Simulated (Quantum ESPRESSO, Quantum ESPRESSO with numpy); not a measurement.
Records of electronic-structure calculations.

```
What limits the mobility in TiO2 (Anatase)
1.0
    -1.88615    1.88615    4.77534
     1.88615   -1.88615    4.77534
     1.88615    1.88615   -4.77534
Ti O
2 4
Direct
  0.00000 0.00000 0.00000
  0.75000 0.25000 0.50000
  0.20762 0.20762 0.00000
  0.95762 0.45762 0.50000
  0.54238 0.04238 0.50000
  0.79238 0.79238 0.00000
# method: DFT PBEsol, scalar-relativistic, plane waves, GBRV ultrasoft pseudopotentials
# program: Quantum ESPRESSO 7.5 and Quantum ESPRESSO with numpy post-processing
# settings of one run: cutoff 45 Ry, 8×8×8 k-mesh, fixed occupations, acoustic sum rule “simple”, q direction (0, 0, 1)
# notes: The continuum model cannot tell whether a carrier traps itself on a few atoms, as holes do in many halides and oxides. These are closed-form models on parabolic, isotropic bands, good for trends. They leave out intervalley, optical deformation and piezoelectric scattering, so where polar coupling is weak the mobilities can be several times too high, for holes up to ten times. Semilocal functionals usually give gaps that are too small, and light masses that are too light along with them.
# electron polaron: α = 1.43, binding 139 meV, Hellwarth mobility (polar modes) 73.7 cm²/Vs at 300 K
# hole polaron: α = 1.92, binding 188 meV, Hellwarth mobility (polar modes) 19.7 cm²/Vs at 300 K
# electron hydrogenic level: 2.99 meV, effective-mass donor or acceptor, conductivity mass and static constant
# electron bohr radius: 47.6 Å
# hole hydrogenic level: 7.44 meV, effective-mass donor or acceptor, conductivity mass and static constant
# hole bohr radius: 19.1 Å
# Fröhlich estimate of the gap shift: -318 meV, zero-point, weak-coupling estimate
# Wannier exciton binding: 123, 2.13 meV, with eps_inf and with eps_static
```

Measured cost of this study's runs, whether or not they are used above (PBEsol, TiO2, 6 atoms, cutoff 45 Ry), on shared hosts:

| program | run | k-mesh | dense mesh | hardware | runs | wall time |
| --- | --- | --- | --- | --- | --- | --- |
| Quantum ESPRESSO's pw.x | SCF | 6×6×6 | – | 4 MPI ranks of Arm Neoverse V1 | 1 | 27 s |
| Quantum ESPRESSO's pw.x | cell relaxation | 8×8×8 | – | 4 MPI ranks of Arm Neoverse V1 | 1 | 7.2 min |
| Quantum ESPRESSO's pw.x | SCF | 8×8×8 | – | 4 MPI ranks of Arm Neoverse V1 | 1 | 70 s |
| Quantum ESPRESSO's pw.x | states at fixed density | 12×12×12 | 12×12×12 | 4 MPI ranks of Arm Neoverse V1 | 1 | 54 s |
| Quantum ESPRESSO's pw.x | bands at fixed density | – | – | 4 MPI ranks of Arm Neoverse V1 | 4 | 7.7 to 57 s each |
| Quantum ESPRESSO's ph.x | phonons by linear response | 8×8×8 | – | 4 MPI ranks of Arm Neoverse V1 | 1 | 44 min |
| Quantum ESPRESSO's dynmat.x | zone-centre modes, IR and Raman | 8×8×8 | – | 1 thread of Arm Neoverse V1 | 3 | 0.46 to 0.47 s each |

Each time is that of one step. Some steps read the files of earlier runs, which need not all be listed here.

[Launcher and loader lines and one remark on files are left out of these logs.]

[Logs are printed without paths, hosts, clocks, repeated set-up lines and the standing remarks that a program may print on its own settings, such as how far it seeks lower states.]

[Hosts, paths, dates, database ids (printed as entryN), source tags and the programs' standing remarks are cut or masked in the printed files.]
